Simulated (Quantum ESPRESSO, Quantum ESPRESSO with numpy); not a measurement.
# Calculated records

```
! title: KBr: band edges, effective masses and transport
! method: DFT PBE, scalar-relativistic, plane waves, PseudoDojo norm-conserving pseudopotentials, table sr-pbe-0.4.1-standard
! program: Quantum ESPRESSO 7.5 and Quantum ESPRESSO with numpy post-processing
! settings of one run: cutoff 74 Ry, 6×6×6 k-mesh, fixed occupations, 16 bands
! cost: 4 runs, 2.2 min in all on 4 MPI ranks of Arm Neoverse V1, shared host (the runs of this entry)
! notes: The valence top is 3-fold degenerate, so holes have several branches whose masses depend on direction. Spin–orbit coupling, left out here, would split a branch off, which lowers the hole density of states and the p-type Seebeck coefficient. Semilocal functionals usually give gaps that are too small, and light masses that are too light along with them. Spin–orbit coupling is left out, which can shift and split bands of the heavier elements.
! gap: 4.436 eV, direct
! valence-band maximum: Γ
! conduction-band minimum: Γ
! electron masses (mₑ): 0.38, 0.38, 0.38
! hole masses along [100], from the top branch down (mₑ): 3.78, 3.78, 0.584
! hole masses along [111], from the top branch down (mₑ): 2.9, 2.9, 0.646
! Seebeck coefficient at 300 K, n-type 1e19 cm⁻³ (x, y, z): -184, -184, -184 µV/K
! Seebeck coefficient at 300 K, p-type 1e19 cm⁻³ (x, y, z): 518, 518, 518 µV/K
CELL_PARAMETERS angstrom
0.00000 3.30000 3.30000
3.30000 0.00000 3.30000
3.30000 3.30000 0.00000
ATOMIC_POSITIONS crystal
K 0.00000 0.00000 0.00000
Br 0.50000 0.50000 0.50000
```

[Launcher and loader lines and one remark on files are left out of these logs.]

[Logs are printed without paths, hosts, clocks, repeated set-up lines and the standing remarks that a program may print on its own settings, such as how far it seeks lower states.]

[Hosts, paths, dates, database ids (printed as entryN), source tags and the programs' standing remarks are cut or masked in the printed files.]
